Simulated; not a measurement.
# From HSE06 to G0W0: In2S3 (R-3c), part 2 of 2

Wanted: the gap of In2S3 (R-3c) with a many-body correction, and the time that it takes.

HSE06, then G0W0 on it, plane waves, PAW. Known limits of the many-body steps: finite bands, screening cutoff and k mesh; no spin-orbit coupling in G0W0; d shells not analysed.

So far. Step 2 (HSE06 levels on the mesh and at listed points): Over mesh and listed points the gap is 1.565 eV, from k = (0.184, -0.184, 0.000) to k = Γ. The least direct gap found is 1.805 eV, at k = Γ. On the 4×4×4 mesh alone the same run gives 1.640 eV, so that mesh misses an edge of HSE06: 1.640 − 1.565 = +0.075 eV.

In doubt: masses and optical values from hybrid runs of this build are listed as unsure (step 3), which bears on the screening that GW takes from such a start.

## Step 3: G0W0 on the 4×4×4 mesh

G0W0 replaces the xc potential by a self-energy built once from the orbitals of the start. Levels are corrected in the window of bands that the input names, at points of the mesh.

This step: G0W0 on HSE06, plane waves, PAW.

The input, input.yaml:

```yaml
crystal:
  lattice:
    - [3.2805, 1.8939975581, 5.8566666667]
    - [-3.2805, 1.8939975581, 5.8566666667]
    - [0.0, -3.7879951162, 5.8566666667]
  atoms:
    - { symbol: In, position: [0.3554877276, 0.3554877276, 0.3554877276] }
    - { symbol: In, position: [0.1445122724, 0.1445122724, 0.1445122724] }
    - { symbol: In, position: [0.6445122724, 0.6445122724, 0.6445122724] }
    - { symbol: In, position: [0.8554877276, 0.8554877276, 0.8554877276] }
    - { symbol: S, position: [0.5471086967, 0.9528913033, 0.25] }
    - { symbol: S, position: [0.25, 0.5471086967, 0.9528913033] }
    - { symbol: S, position: [0.9528913033, 0.25, 0.5471086967] }
    - { symbol: S, position: [0.4528913033, 0.0471086967, 0.75] }
    - { symbol: S, position: [0.75, 0.4528913033, 0.0471086967] }
    - { symbol: S, position: [0.0471086967, 0.75, 0.4528913033] }
kpoints:
  mp_grid: { grid: [4, 4, 4] }
hamiltonian:
  xc: hse06
scf:
  occupations: { method: fixed }
gw:
  n_empty_bands: 1098
  ecut_chi: 170.0
  qp_bands: [v3, c3]
  qp_kpoints: band_edges
  screening: { model: contour_deformation }
```

Command:

```
> dft run input.yaml --threads 3 --pin off --max-ram 92160MiB --backend cuda --events-out ev --progress --plain --runs-dir out --devices 1 --max-vram 13GiB
```

Numbers of over 12 decimals in the logs are rounded to 6 here.

Output:

```text
GPUs: using 1 of 1 available (devices: 1).
[...]
GPU FFT provider: cuFFT
GPU libraries: cuBLAS 13.8.2, cuFFT 12.4.0, cuSOLVER 12.3.4
Crystal: 10 atoms, lattice volume = 218.334 Å³
Basis set: ecut = 420 eV, 4243 PW (Γ)
Bands: 54, of which v1, the nominal top of the filled ones, is band 44 counted from 1 (43 counted from 0)
Symmetry: 12 space group operations
[...]
k-points: 13 of 64
[...]
GPU buffer pool allocated for 110592 grid points (all kernels)
[...]
SCF iter   1: F=—  HF=-27808.913395 eV  |F-HF|=—  |Δ(HF+E_count)|=         —  Δρ=1.51e-3  dr2=4.40e-3  ethr=1.77e-3  ⟨swp⟩=10.1  Hψ=3540  notcnv=0
[...]
SCF iter   4: F=-27808.917943 eV  HF=-27808.917921 eV  |F-HF|=2.19e-5  |Δ(HF+E_count)|=   1.48e-4  Δρ=1.26e-4  dr2=2.10e-5  ethr=8.34e-8  ⟨swp⟩=3.5  Hψ=1907  notcnv=0
SCF 1 stopped early in 4 iterations: F = -27808.917943 eV  dr2 = 2.10e-5
[...]
GPU FFT provider: cuFFT
GPU libraries: cuBLAS 13.8.2, cuFFT 12.4.0, cuSOLVER 12.3.4
[...]
GPU buffer pool allocated for 110592 grid points (all kernels)
[...]
Frozen-core exchange: fock
SCF iter   1: F=—  HF=-27828.410114 eV  |F-HF|=—  |Δ(HF+E_count)|=         —  Δρ=6.28e-3  dr2=5.63e-2  ethr=2.38e-7  ⟨swp⟩=10.5  Hψ=4926  notcnv=0
[...]
SCF iter   5: F=-27828.430117 eV  HF=-27828.430136 eV  |F-HF|=1.81e-5  |Δ(HF+E_count)|=   5.30e-4  Δρ=1.39e-4  dr2=3.80e-5  ethr=8.27e-8  ⟨swp⟩=5.1  Hψ=2375  notcnv=0
SCF 2 stopped early in 5 iterations: F = -27828.430117 eV  dr2 = 3.80e-5
[...]
hybrid outer 1: dexx = +4.018e-2 eV, tail = 1.27e-4 eV
GPU FFT provider: cuFFT
GPU libraries: cuBLAS 13.8.2, cuFFT 12.4.0, cuSOLVER 12.3.4
GPU buffer pool allocated for 110592 grid points (all kernels)
[...]
Frozen-core exchange: fock
SCF iter   1: F=—  HF=-27828.429121 eV  |F-HF|=—  |Δ(HF+E_count)|=         —  Δρ=5.62e-5  dr2=9.23e-6  ethr=7.24e-7  ⟨swp⟩=2.8  Hψ=1568  notcnv=0
[...]
SCF iter   4: F=-27828.429122 eV  HF=-27828.429122 eV  |F-HF|=1.06e-8  |Δ(HF+E_count)|=   8.53e-8  Δρ=2.78e-6  dr2=1.43e-8  ethr=2.66e-10  ⟨swp⟩=3.1  Hψ=1875  notcnv=0
SCF 3 converged in 4 iterations: F = -27828.429122 eV  dr2 = 1.43e-8
[...]
NSCF: frozen V_eff on 13 k-points
Exchange-term sweep: 0 of 13 (spin, k) points
Exchange-term sweep: 1 of 13 (spin, k) points
Exchange-term sweep: 2 of 13 (spin, k) points
Exchange-term sweep: 3 of 13 (spin, k) points
Exchange-term sweep: 4 of 13 (spin, k) points
Exchange-term sweep: 5 of 13 (spin, k) points
Exchange-term sweep: 6 of 13 (spin, k) points
Exchange-term sweep: 7 of 13 (spin, k) points
Exchange-term sweep: 8 of 13 (spin, k) points
Exchange-term sweep: 9 of 13 (spin, k) points
Exchange-term sweep: 10 of 13 (spin, k) points
Exchange-term sweep: 11 of 13 (spin, k) points
Exchange-term sweep: 12 of 13 (spin, k) points
Exchange-term sweep: 13 of 13 (spin, k) points
G₀W₀ screening: q 1/13
[... further progress lines ...]
[...]
Free energy (F): -27828.429121 eV
Frozen-core exchange: fock
[...]
Internal energy: -27828.429121 eV  (E = F + TS)
E sigma→0 (E₀):  -27828.429121 eV
Fermi energy:    6.422098 eV
[...]
--- Band table (eV; the first three rows and the last of 13) ---
  k-point 0: bands = [... 40 lower, 6.2067, 6.2067, 6.2567, 6.2567, 8.0619, 9.8497, 10.4308, 12.5939, ... 1 higher]
  k-point 1: bands = [... 40 lower, 5.7960, 5.8393, 6.2846, 6.4219, 9.5255, 9.7678, 10.7798, 11.6480, ... 1 higher]
  k-point 2: bands = [... 40 lower, 5.4570, 5.4570, 6.3027, 6.3027, 9.7647, 9.7647, 10.7928, 10.7928, ... 1 higher]
  k-point 12: bands = [... 40 lower, 6.1807, 6.1807, 6.1807, 6.1807, 9.6976, 9.6976, 11.0801, 11.0801, ... 1 higher]
  guard bands above this table: 5 of the run's 54 bands. The solve was not asked for them (output.publish_guard_bands: true or output.eigenvalues: true publishes all)
--- G₀W₀: contour deformation, 7 samples at zero and on the imaginary axis and 2 off it, 64 q-points, 1098 empty bands' worth ---
  eigenvalues of the whole cell's RPA ε∞ on this k-mesh (on a slab, of 1 + 4πα/V) = 6.3655, 6.5410, 6.5410; static W/v taken at q = 0 is 0.154208
  gw.qp_kpoints: band_edges: 13 of 13 stored k-points solved, in 1 pass; an edge of the gap read off the rows below is read off those points alone
    ik  band        ε_KS         Σx   Σc(E_QP)       V_xc       Z   E_QP_lin       E_QP  E_QP is
     0    42      6.2067   -18.9412     1.7592   -16.9058  0.7740     5.9295     5.9305  root
     0    43      6.2567   -18.3081     1.8345   -16.2078  0.7696     5.9900     5.9909  root
     0    44      6.2567   -18.3081     1.8345   -16.2078  0.7696     5.9900     5.9909  root
     0    45      8.0619   -11.7246    -3.7291   -15.3849  0.8142     7.9932     7.9932  root
     0    46      9.8497   -10.7776    -3.7005   -14.4985  0.7920     9.8701     9.8701  root
     0    47     10.4308    -8.4170    -4.0004   -12.3800  0.8082    10.3934    10.3934  root
     1    42      5.8393   -18.4491     1.7581   -16.4211  0.7723     5.5684     5.5694  root
     1    43      6.2846   -18.3598     1.8314   -16.2589  0.7697     6.0140     6.0150  root
     1    44      6.4219   -18.5653     1.8140   -16.4804  0.7701     6.1500     6.1510  root
     1    45      9.5255   -11.8482    -3.7587   -15.5805  0.8023     9.4991     9.4991  root
     1    46      9.7678   -10.7470    -3.6765   -14.4389  0.7942     9.7832     9.7832  root
     1    47     10.7798    -9.7184    -4.1239   -13.8310  0.7968    10.7685    10.7685  root
     2    42      5.4570   -18.0997     1.9825   -15.8522  0.7647     5.1909     5.1921  root
     2    43      6.3027   -18.5204     1.8173   -16.4304  0.7704     6.0290     6.0301  root
     2    44      6.3027   -18.5204     1.8173   -16.4304  0.7704     6.0290     6.0301  root
     2    45      9.7647   -10.0461    -3.7997   -13.8361  0.8023     9.7550     9.7550  root
     2    46      9.7647   -10.0461    -3.7997   -13.8361  0.8023     9.7550     9.7550  root
     2    47     10.7928   -10.5929    -4.2099   -14.7951  0.7946    10.7851    10.7851  root
     3    42      5.9532   -18.5650     1.8200   -16.4739  0.7714     5.6811     5.6821  root
     3    43      6.1593   -18.2211     1.8730   -16.0774  0.7684     5.8877     5.8887  root
     3    44      6.2871   -18.7955     1.7403   -16.7858  0.7737     6.0168     6.0177  root
     3    45      9.6560   -11.2803    -3.6708   -14.9555  0.7963     9.6604     9.6604  root
     3    46      9.9556   -11.2579    -3.8230   -15.0639  0.7988     9.9386     9.9386  root
     3    47     10.9223    -9.7644    -4.1653   -13.9201  0.7943    10.9127    10.9127  root
     4    42      5.9741   -18.4409     1.8549   -16.3154  0.7691     5.7024     5.7034  root
     4    43      6.0131   -18.4739     1.8376   -16.3627  0.7705     5.7385     5.7395  root
     4    44      6.1789   -18.5105     1.8169   -16.4181  0.7709     5.9023     5.9033  root
     4    45      9.8944   -10.3698    -3.8372   -14.2073  0.7991     9.8947     9.8948  root
     4    46     10.1465    -9.9397    -3.9720   -13.8951  0.8025    10.1300    10.1299  root
     4    47     10.3077   -10.2412    -4.0225   -14.2458  0.8010    10.2898    10.2898  root
     5    42      6.1448   -18.5026     1.8789   -16.3540  0.7685     5.8740     5.8751  root
     5    43      6.1501   -18.5421     1.7786   -16.4942  0.7716     5.8797     5.8807  root
     5    44      6.4221   -18.6084     1.7836   -16.5521  0.7715     6.1485     6.1494  root
     5    45      9.5593   -10.4347    -3.6736   -14.1085  0.8000     9.5596     9.5596  root
     5    46     10.1993   -10.4846    -4.0220   -14.4867  0.8020    10.1795    10.1795  root
     5    47     10.6020    -9.8136    -4.0976   -13.8950  0.7995    10.5858    10.5858  root
     6    42      5.8855   -18.6431     1.7844   -16.5858  0.7731     5.6116     5.6126  root
     6    43      6.2754   -18.8065     1.7579   -16.7792  0.7731     6.0050     6.0060  root
     6    44      6.3141   -18.6352     1.8040   -16.5566  0.7711     6.0384     6.0394  root
     6    45     10.2576   -10.8348    -3.8918   -14.7378  0.7922    10.2688    10.2688  root
[...]
11    42      5.8325   -18.3210     1.9378   -16.1110  0.7670     5.5592     5.5603  root
    11    43      6.1059   -18.4778     1.8164   -16.3856  0.7705     5.8291     5.8301  root
    11    44      6.1059   -18.4778     1.8164   -16.3856  0.7705     5.8291     5.8301  root
    11    45     10.1306   -10.3279    -3.9322   -14.2534  0.7995    10.1238    10.1238  root
    11    46     10.1306   -10.3279    -3.9322   -14.2534  0.7995    10.1238    10.1238  root
    11    47     10.6719    -9.7976    -4.1145   -13.8961  0.7992    10.6558    10.6558  root
    12    42      6.1807   -18.5850     1.8375   -16.4759  0.7705     5.9081     5.9091  root
    12    43      6.1807   -18.5850     1.8375   -16.4759  0.7705     5.9081     5.9091  root
    12    44      6.1807   -18.5850     1.8375   -16.4759  0.7705     5.9081     5.9091  root
    12    45      9.6976   -10.1011    -3.8461   -13.9332  0.8029     9.6836     9.6836  root
    12    46      9.6976   -10.1011    -3.8461   -13.9332  0.8029     9.6836     9.6836  root
    12    47     11.0801    -8.9332    -4.1592   -13.0105  0.8061    10.9984    10.9983  root
```

Run time: 6 min. Hardware: 1 × NVIDIA H100 80GB HBM3 (shared by 6 runs) with 3 threads of AMD EPYC 7R13 (Zen 3), shared host; peak memory 5.8 GiB; 9 min of CPU time.

This step gave:

```
bands summed                                    : 1142
RPA ε∞ on this mesh (eigenvalues)               : 6.366, 6.541, 6.541
plane waves in the screening matrix             : 1087
q-points in the mesh                            : 64
G0W0 gap over the corrected points              : 1.842 eV
k of the valence top                            : 0, 0, 0.25
k of the conduction bottom                      : 0, 0, 0
starting gap on the mesh                        : 1.640 eV
Z at the valence top                            : 0.7701
Z at the conduction bottom                      : 0.8142
least direct G0W0 gap over the corrected points : 2.002 eV
```

Over all 13 irreducible mesh points the G0W0 gap is 1.842 eV, from k = (0.000, 0.000, 0.250) to k = Γ. The HSE06 gap of this run on the mesh is 1.640 eV. The two states that bound the G0W0 gap lie that far apart at the start, so the correction of the gap is 1.842 − 1.640 = +0.202 eV.

Labels follow the order of the start: v1 is the top filled band, c1 the lowest empty one; levels that stay degenerate share a row, the window can cut a multiplet, doubted levels are not marked in this list, bands outside the window were not corrected, and the list may be a part of the corrected levels. Levels before and after the correction, in eV, zero at the valence-band top of each column:

```
       conduction bottom  valence top
HSE06               1.64         0.00
 G0W0               1.84         0.00
```

```
               level  occupation  energy (eV)
HSE06           Γ v3           2       -0.215
HSE06        Γ v2-v1           2       -0.165
HSE06           Γ c1           0        1.640
HSE06           Γ c2           0        3.428
HSE06           Γ c3           0        4.009
HSE06  (0 0 0.25) v3           2       -0.583
HSE06  (0 0 0.25) v2           2       -0.138
HSE06  (0 0 0.25) v1           2        0.000
HSE06  (0 0 0.25) c1           0        3.103
HSE06  (0 0 0.25) c2           0        3.346
HSE06  (0 0 0.25) c3           0        4.358
 G0W0           Γ v3           2       -0.220
 G0W0        Γ v2-v1           2       -0.160
 G0W0           Γ c1           0        1.842
 G0W0           Γ c2           0        3.719
 G0W0           Γ c3           0        4.242
 G0W0  (0 0 0.25) v3           2       -0.582
 G0W0  (0 0 0.25) v2           2       -0.136
 G0W0  (0 0 0.25) v1           2        0.000
 G0W0  (0 0 0.25) c1           0        3.348
 G0W0  (0 0 0.25) c2           0        3.632
 G0W0  (0 0 0.25) c3           0        4.618
```

The parts of the quasiparticle energy for the two states that bound the G0W0 gap, in eV on the run's own scale (QP = start + Σx + Σc − Vxc, with Σc at the quasiparticle energy):

```
             edge                      k  band  start       Σx      Σc      Vxc      Z     QP
      valence top  (0.000, 0.000, 0.250)    44  6.422  −18.565   1.814  −16.480  0.770  6.151
conduction bottom                      Γ    45  8.062  −11.725  −3.729  −15.385  0.814  7.993
```

For a hybrid start, Vxc holds its share of exact exchange.

## Step 4: Side by side

Each gap is the least one over the points named; times are wall times on shared hosts, not benchmarks. A G0W0 time includes the run's own self-consistent start. Runs with listed points see these and the mesh alone, so an edge that moves elsewhere is missed.

```
     level   mesh       files, cutoff  bands summed, screening                          points  gap (eV)             valence top  conduction bottom  least direct gap (eV)   time
     HSE06  4×4×4  soft_2 PAW, 420 eV                        -          mesh and listed points     1.565  (0.184, -0.184, 0.000)                  Γ                  1.805   66 s
G0W0@HSE06  4×4×4  soft_2 PAW, 420 eV             1142, 170 eV  all 13 irreducible mesh points     1.842   (0.000, 0.000, 0.250)                  Γ                  2.002  6 min
```

## Step 5: What came out

```yaml
hse06_gap_over_mesh_and_listed_points: 1.565 eV, from k = (0.184, -0.184, 0.000) to k = Γ
g0w0_hse06_gap_over_all_13_irreducible_mesh_points: 1.842 eV, from k = (0.000, 0.000, 0.250) to k = Γ
gw_settings: 4×4×4 mesh, 1098 empty bands, screening to 170 eV
known_limits: finite bands, screening cutoff and k mesh; no spin-orbit coupling in G0W0; d shells not analysed
```

**Reading.** Over all 13 irreducible mesh points the G0W0 gap is 1.842 eV, from k = (0.000, 0.000, 0.250) to k = Γ. The HSE06 gap of this run on the mesh is 1.640 eV. The two states that bound the G0W0 gap lie that far apart at the start, so the correction of the gap is 1.842 − 1.640 = +0.202 eV. The valence state moves by 6.151 − 6.422 = −0.271 eV and the conduction state by 7.993 − 8.062 = −0.069 eV, on the run's own scale; how far single levels stand from their limit in bands is not shown. Over mesh and listed points, HSE06 puts the valence top at k = (0.184, -0.184, 0.000), where no G0W0 correction was computed. The G0W0 gap over the whole zone is therefore not known from this run; at its settings it can only be equal to or under the 1.842 eV found, and no correction is carried over from another point. For the start itself the gap is 1.565 eV over mesh and listed points and 1.640 eV on the mesh of the G0W0 run. No second run with other bands and screening cutoff is shown, so the distance to the basis limit is not known. On another start, G0W0@PBEsol runs of this series (4×4×4 mesh, soft_2 PAW; not shown as steps) give 1.469 eV with 224 bands and 51 eV, 1.344 eV with 554 bands and 102 eV and 1.295 eV with 1142 bands and 170 eV. G0W0 on other starts in this series, not shown as steps and not all at these settings: 1.295 eV on PBEsol (4×4×4, soft_2 PAW, 1142 bands, 170 eV) and 1.204 eV on LDA (4×4×4, soft_2 PAW, 1142 bands, 170 eV). Two runs of this series at another level, not shown as steps, test spin-orbit coupling. PBEsol+SOC against PBEsol: 0.496 − 0.493 = +0.003 eV, with the same mesh, set of files (read in its fully relativistic form for the spin-orbit run) and cutoff, and both edges at the same k points. The spin-orbit run sees mesh and listed points alone, so its gap is an upper bound: the coupling can move an edge off these points, and the change over the zone, its sign included where it is small, is not known. What spin-orbit coupling does to the G0W0 levels was not computed, so no sum with the G0W0 gap is formed. The G0W0 runs are scalar-relativistic. One-shot GW is known to converge slowly in bands for compounds with shallow d shells. The cell holds In; the filling of the d shell and its place against the gap were not analysed here. No pair of G0W0 runs that differ in the mesh alone is shown (4×4×4 is a supercell whose nearest images lie 26 Å apart), so the error from the mesh is not known here. G0W0 is shown with one set of atomic data (soft_2 PAW), so the error from the files is not known here.

[Paths, hosts, dates, memory and timing lines, banners, echoed tables and standing remarks are left out of the program output.]

[Logs are printed without paths, hosts, clocks, repeated set-up lines and the standing remarks that a program may print on its own settings, such as how far it seeks lower states.]

[Runs of the session that timed out or met a known fault of the program may be left out.]

[Cells called generated may have been cut or substituted from an entry of the Crystallography Open Database or the Materials Project.]

[Hosts, paths, dates, database ids (printed as entryN), source tags and the programs' standing remarks are cut or masked in the printed files.]

[Where an RPA ε∞ is given, it is that of the G0W0 mesh and is not shown converged in it. Names of k-points follow the symmetry that the program found, which can be lower than the space group named. Band edges on a path are those of the sampled points; other points can move an edge, and change direct to indirect where valleys lie close.]

[Hybrid gaps are those of their k-mesh and are not shown converged in it.]
